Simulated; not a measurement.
# Te on the As site (charge +1) in BAs: levels by LDA and G0W0, part 2 of 2

Where do the states of Te on the As site (charge +1) in BAs lie, and how far does G0W0 move them?

LDA, HSE06 and G0W0 in a supercell, plane waves, PAW. Known limits of the many-body steps: not at the basis limit; charged cell, levels uncorrected; no spin-orbit coupling; coarse k mesh.

So far. Step 3 (The perfect supercell: G0W0): The gap on the mesh goes from 1.34 eV to 1.81 eV, a correction of +0.47 eV, though a band edge has moved to another state. Step 4 (The perfect supercell: HSE06): The gap stands +0.73 eV against LDA.

## Step 7: The defect cell: G0W0, 2×2×2 mesh, 460 empty bands, screening to 85 eV, PAW set soft_1 files

This step: G0W0 on LDA, plane waves, PAW; PAW set soft_1.

File input.yaml:

```yaml
crystal:
  lattice:
    - [-4.777, 4.777, -4.777]
    - [4.777, 4.777, 4.777]
    - [4.777, -4.777, -4.777]
  atoms:
    - { symbol: B, position: [0.0, -0.0174401249, 0.0] }
    - { symbol: B, position: [0.2674401249, 0.5174401249, 0.2674401249] }
    - { symbol: B, position: [0.5011659057, 0.0023438264, 0.5011659057] }
    - { symbol: B, position: [0.7488220793, 0.4976561736, 0.7488220793] }
    - { symbol: B, position: [0.7325598751, 0.25, 0.0] }
    - { symbol: B, position: [0.0, 0.7488340943, 0.2511779207] }
    - { symbol: B, position: [0.2511779207, 0.25, 0.4988340943] }
    - { symbol: B, position: [0.5011659057, 0.7511659057, 0.7523438264] }
    - { symbol: B, position: [0.4988340943, 0.5011779207, 0.0] }
    - { symbol: B, position: [0.7488220793, -0.0011779207, 0.2476561736] }
    - { symbol: B, position: [0.0, 0.5011779207, 0.4988340943] }
    - { symbol: B, position: [0.2476561736, -0.0011779207, 0.7488220793] }
    - { symbol: B, position: [0.2511779207, 0.7488340943, 0.0] }
    - { symbol: B, position: [0.4988340943, 0.25, 0.2511779207] }
    - { symbol: B, position: [0.7523438264, 0.7511659057, 0.5011659057] }
    - { symbol: B, position: [0.0, 0.25, 0.7325598751] }
    - { symbol: Te, position: [0.0, 0.25, 0.0] }
    - { symbol: As, position: [0.2521831612, 0.7547175544, 0.2521831612] }
    - { symbol: As, position: [0.5, 0.25, 0.5] }
    - { symbol: As, position: [0.7474656068, 0.7452824456, 0.7474656068] }
    - { symbol: As, position: [0.7478168388, 0.5025343932, 0.0] }
    - { symbol: As, position: [0.0, -0.0021831612, 0.2525343932] }
    - { symbol: As, position: [0.2521831612, 0.5021831612, 0.5047175544] }
    - { symbol: As, position: [0.4952824456, -0.0025343932, 0.7474656068] }
    - { symbol: As, position: [0.5, 0.75, 0.0] }
    - { symbol: As, position: [0.7478168388, 0.25, 0.2525343932] }
    - { symbol: As, position: [0.0, 0.75, 0.5] }
    - { symbol: As, position: [0.2525343932, 0.25, 0.7478168388] }
    - { symbol: As, position: [0.2525343932, -0.0021831612, 0.0] }
    - { symbol: As, position: [0.5047175544, 0.5021831612, 0.2521831612] }
    - { symbol: As, position: [0.7474656068, -0.0025343932, 0.4952824456] }
    - { symbol: As, position: [0.0, 0.5025343932, 0.7478168388] }
total_charge: 1
kpoints:
  mp_grid: { grid: [2, 2, 2] }
hamiltonian:
  xc: lda
  pseudopotentials: { kind: paw, paw: { folder: soft_1 }, xc_functional: pbe }
scf:
  occupations: { method: fixed }
gw:
  n_empty_bands: 460
  ecut_chi: 85.0
  qp_bands: [v5, c5]
  screening: { model: contour_deformation }
```

Started as:

```sh
> dft run input.yaml --threads 4 --pin off --max-ram 17510MiB --backend cpu --events-out ev --progress --plain --runs-dir out
```

Numbers of over 12 decimals in the logs are rounded to 6 here.

Output:

```text
[...]
Crystal: 32 atoms, lattice volume = 436.039 Å³
Basis set: ecut = 420 eV, 8583 PW (Γ)
Bands: 176, of which v1, the nominal top of the filled ones, is band 144 counted from 1 (143 counted from 0)
Symmetry: 24 space group operations
[...]
k-points: 3 of 8
[...]
SCF iter   1: F=—  HF=-80850.195413 eV  |F-HF|=—  |Δ(HF+E_count)|=         —  Δρ=7.48e-2  dr2=3.16e1  ethr=3.10e-3  ⟨swp⟩=4.7  Hψ=1698  notcnv=0  defer=78
[...]
SCF iter   9: F=-80839.477997 eV  HF=-80839.477997 eV  |F-HF|=7.38e-9  |Δ(HF+E_count)|=   2.74e-8  Δρ=1.52e-6  dr2=1.03e-8  ethr=3.47e-11  ⟨swp⟩=12.3  Hψ=2530  notcnv=0
SCF 1 converged in 9 iterations: F = -80839.477997 eV  dr2 = 1.03e-8
[...]
G₀W₀ screening: q 1/3
[... further progress lines ...]
[...]
SCF converged after 9 iterations
Free energy (F): -80839.477997 eV
[...]
Internal energy: -80839.477997 eV  (E = F + TS)
E sigma→0 (E₀):  -80839.477997 eV
Fermi energy:    10.702900 eV
[...]
--- Band table (eV) ---
  k-point 0: bands = [... 140 lower, 8.7991, 10.7029, 10.7029, 10.7029, 11.8859, 12.0547, 12.0547, 12.0547, ... 28 higher]
  k-point 1: bands = [... 140 lower, 8.4471, 8.4878, 10.1937, 10.2459, 12.5667, 12.6993, 13.2543, 13.2902, ... 28 higher]
  k-point 2: bands = [... 140 lower, 8.9016, 8.9056, 8.9056, 8.9056, 12.2153, 12.2153, 12.2153, 12.2950, ... 28 higher]
[...]
0   140      8.7991   -16.7055     1.9994   -14.7216  0.7832     8.8146     8.8146  root
     0   141      8.7991   -16.7055     1.9994   -14.7216  0.7832     8.8146     8.8146  root
     0   142     10.7029   -16.5526     1.3399   -15.3749  0.7935    10.8649    10.8651  root
     0   143     10.7029   -16.5526     1.3399   -15.3749  0.7935    10.8649    10.8651  root
     0   144     10.7029   -16.5526     1.3399   -15.3749  0.7935    10.8649    10.8651  root
     0   145     11.8859    -7.7864    -3.9400   -12.4702  0.8060    12.6342    12.6297  root
     0   146     12.0547    -8.0272    -3.8253   -12.3979  0.8026    12.6024    12.6000  root
     0   147     12.0547    -8.0272    -3.8253   -12.3979  0.8026    12.6024    12.6000  root
     0   148     12.0547    -8.0272    -3.8253   -12.3979  0.8026    12.6024    12.6000  root
     0   149     12.0953    -7.6662    -3.9151   -12.3060  0.8082    12.8242    12.8200  root
     1   140      8.4446   -16.2661     1.9056   -14.3609  0.7821     8.4450     8.4450  root
     1   141      8.4471   -16.6150     2.0812   -14.5248  0.7813     8.4382     8.4382  root
     1   142      8.4878   -16.1818     1.8764   -14.3117  0.7828     8.4941     8.4941  root
     1   143     10.1937   -16.6654     1.4882   -15.3157  0.7915    10.3320    10.3321  root
[...]
2   145     12.2153    -8.5444    -3.7614   -13.0467  0.8009    12.9606    12.9562  root
     2   146     12.2153    -8.5444    -3.7614   -13.0467  0.8009    12.9606    12.9562  root
     2   147     12.2153    -8.5444    -3.7614   -13.0467  0.8009    12.9606    12.9562  root
     2   148     12.2950    -8.5004    -3.7749   -13.0115  0.8006    13.0355    13.0311  root
     2   149     12.3517    -8.4880    -3.7707   -12.9936  0.8012    13.0910    13.0866  root
```

Elapsed: 2.7 min, on 4 threads of Arm Neoverse V2, shared host; peak memory 3.5 GiB.

Numbers from this step:

| Property | Result |
| --- | --- |
| bands summed | 604 |
| RPA ε∞ on this mesh (eigenvalues) | 10.06, 10.06, 10.06 |
| plane waves in the screening matrix | 767 |
| q-points in the mesh | 8 |
| G0W0, highest filled to lowest empty level | 1.735 eV |
| k of the highest filled level | 0, 0, 0 |
| k of the lowest empty level | 0, 0, 0 |
| the same at the start | 1.183 eV |
| Z of the highest filled level | 0.7935 |
| Z of the lowest empty level | 0.8026 |
| least direct G0W0 gap on the computed points | 1.735 eV |

The gap on the mesh goes from 1.18 eV to 1.73 eV, a correction of +0.55 eV, though a band edge has moved to another state.

## Step 8: The defect cell: HSE06

This step: DFT, HSE06, plane waves, PAW; PAW set soft_1.

input.yaml, as its differences from that of step 7:

```diff
@@ -42,10 +42,12 @@
 hamiltonian:
-  xc: lda
-  pseudopotentials: { kind: paw, paw: { folder: soft_1 }, xc_functional: pbe }
+  xc: hse06
+  pseudopotentials: { kind: paw, paw: { folder: soft_1 } }
 scf:
   occupations: { method: fixed }
-gw:
-  n_empty_bands: 460
-  ecut_chi: 85.0
-  qp_bands: [v5, c5]
-  screening: { model: contour_deformation }
+  n_extra_bands: 7
+output:
+  eigenvalues: true
+  write_density: true
+  write_potential: true
+  elf: true
+  volumetric_format: npy
```

Output:

```text
[...]
Crystal: 32 atoms, lattice volume = 436.039 Å³
Basis set: ecut = 420 eV, 8583 PW (Γ)
Bands: 151, of which v1, the nominal top of the filled ones, is band 144 counted from 1 (143 counted from 0)
Symmetry: 24 space group operations
[...]
k-points: 3 of 8
[...]
SCF iter   1: F=—  HF=-82334.736366 eV  |F-HF|=—  |Δ(HF+E_count)|=         —  Δρ=7.45e-2  dr2=3.19e1  ethr=1.00e-1  ⟨swp⟩=4.3  Hψ=1346  notcnv=0
[...]
SCF iter   5: F=—  HF=-82327.036528 eV  |F-HF|=—  |Δ(HF+E_count)|=   1.37e-1  Δρ=1.79e-3  dr2=1.02e-2  ethr=4.09e-6  ⟨swp⟩=5.0  Hψ=2628  notcnv=0
eigensolver tolerance schedule: the retry pair's looser diagonalisation over-reported the residual by 0.15 of it (diagonalisation noise at 0.15 of the residual, at the tolerance the schedule requests for it); recorded, not acted on — ethr = c·dr2/N_el stays at c = 1.0e-1
[...]
SCF 2 stopped early in 7 iterations: F = -82352.695544 eV  dr2 = 7.57e-6
[...]
hybrid outer 1: dexx = +9.476e-2 eV, tail = 6.02e-4 eV
[...]
Frozen-core exchange: fock
SCF iter   1: F=—  HF=-82352.698396 eV  |F-HF|=—  |Δ(HF+E_count)|=         —  Δρ=4.92e-5  dr2=6.24e-6  ethr=1.05e-6  ⟨swp⟩=2.3  Hψ=1005  notcnv=0
[...]
SCF iter   5: F=-82352.698425 eV  HF=-82352.698425 eV  |F-HF|=1.94e-8  |Δ(HF+E_count)|=   9.19e-8  Δρ=1.35e-6  dr2=4.95e-8  ethr=6.35e-11  ⟨swp⟩=3.3  Hψ=1256  notcnv=0
SCF 3 converged in 5 iterations: F = -82352.698425 eV  dr2 = 4.95e-8
[...]
Free energy (F): -82352.698427 eV
Frozen-core exchange: fock
[...]
Internal energy: -82352.698427 eV  (E = F + TS)
E sigma→0 (E₀):  -82352.698427 eV
Fermi energy:    10.604113 eV
[...]
--- Band table (eV) ---
  k-point 0: bands = [... 140 lower, 8.5199, 10.6041, 10.6041, 10.6041, 12.5929, 12.5929, 12.5929, 12.5961, ... 3 higher]
  k-point 1: bands = [... 140 lower, 8.1814, 8.2314, 10.0558, 10.1037, 13.2265, 13.3647, 13.9513, 13.9966, ... 3 higher]
  k-point 2: bands = [... 140 lower, 8.6327, 8.6360, 8.6360, 8.6360, 12.8532, 12.8532, 12.8532, 12.9349, ... 3 higher]
```

Elapsed: 63 s, on 4 threads; peak memory 3.7 GiB; 3.9 min of CPU time.

Numbers from this step:

```
highest filled to lowest empty level : 1.989 eV
highest filled level at              : k = Γ
lowest empty level at                : k = Γ
least direct gap                     : 1.989 eV
exact-exchange fraction              : 0.25
```

The gap stands +0.81 eV against LDA.

## Step 9: Levels and corrections

Bands near the gap of the defect cell: share of density within 3 Å of the centre, width over the mesh, and mean G0W0 correction less that of v1. Within a degenerate set only the sum of the shares has meaning.

| band | share near centre | LDA width (eV) | mean correction (eV) | Z |
| --- | --- | --- | --- | --- |
| v5 | 0.14 | 0.46 | −0.09 | 0.78 |
| v4 | 0.08 | 0.45 | −0.09 | 0.78 |
| v3 | 0.20 | 2.22 | −0.04 | 0.79 |
| v2 | 0.28 | 1.80 | +0.003 | 0.79 |
| v1 | 0.17 | 1.80 | +0.00 | 0.79 |
| c1 | 0.39 | 0.68 | +0.62 | 0.80 |
| c2 | 0.20 | 0.64 | +0.55 | 0.80 |
| c3 | 0.35 | 1.20 | +0.58 | 0.80 |
| c4 | 0.34 | 1.24 | +0.58 | 0.80 |
| c5 | 0.35 | 1.28 | +0.66 | 0.80 |

| level | gap, perfect (eV) | highest filled to lowest empty, defect cell (eV) |
| --- | --- | --- |
| LDA | 1.34 | 1.18 |
| HSE06 | 2.07 | 1.99 |
| G0W0 | 1.81 | 1.73 |

## Step 10: Summary of results

- LDA, defect cell: 1.18 eV
- HSE06, defect cell: 1.99 eV
- G0W0, defect cell: 1.73 eV
- G0W0, perfect cell: 1.81 eV
- supercell: 32 atoms, 2×2×2 mesh
- known limits: not at the basis limit; charged cell, levels uncorrected; no spin-orbit coupling; coarse k mesh

**Reading.** No band shown gathers strongly near the centre, so the defect puts no clear level into the gap. G0W0 opens the host gap by +0.47 eV and the separation of highest filled and lowest empty level in the defect cell by +0.55 eV. Levels are vertical, at one geometry; charge transition levels would need relaxation in each state. The 2×2×2 mesh is coarse for this cell (its supercell is 17 Å along the shortest edge). The RPA ε∞ on it, from the LDA start, is 10.06; such meshes misread the long-range screening, most where the gap is narrow. The cell is charged and its levels carry no finite-size correction. The many-body steps are scalar-relativistic: spin-orbit coupling is not in them.

[Paths, hosts, dates, memory and timing lines, banners, echoed tables and standing remarks are left out of the program output.]

[Logs are printed without paths, hosts, clocks, repeated set-up lines and the standing remarks that a program may print on its own settings, such as how far it seeks lower states.]

[Runs of the session that timed out or met a known fault of the program may be left out.]

[Cells called generated may have been cut or substituted from an entry of the Crystallography Open Database or the Materials Project.]

[Hosts, paths, dates, database ids (printed as entryN), source tags and the programs' standing remarks are cut or masked in the printed files.]
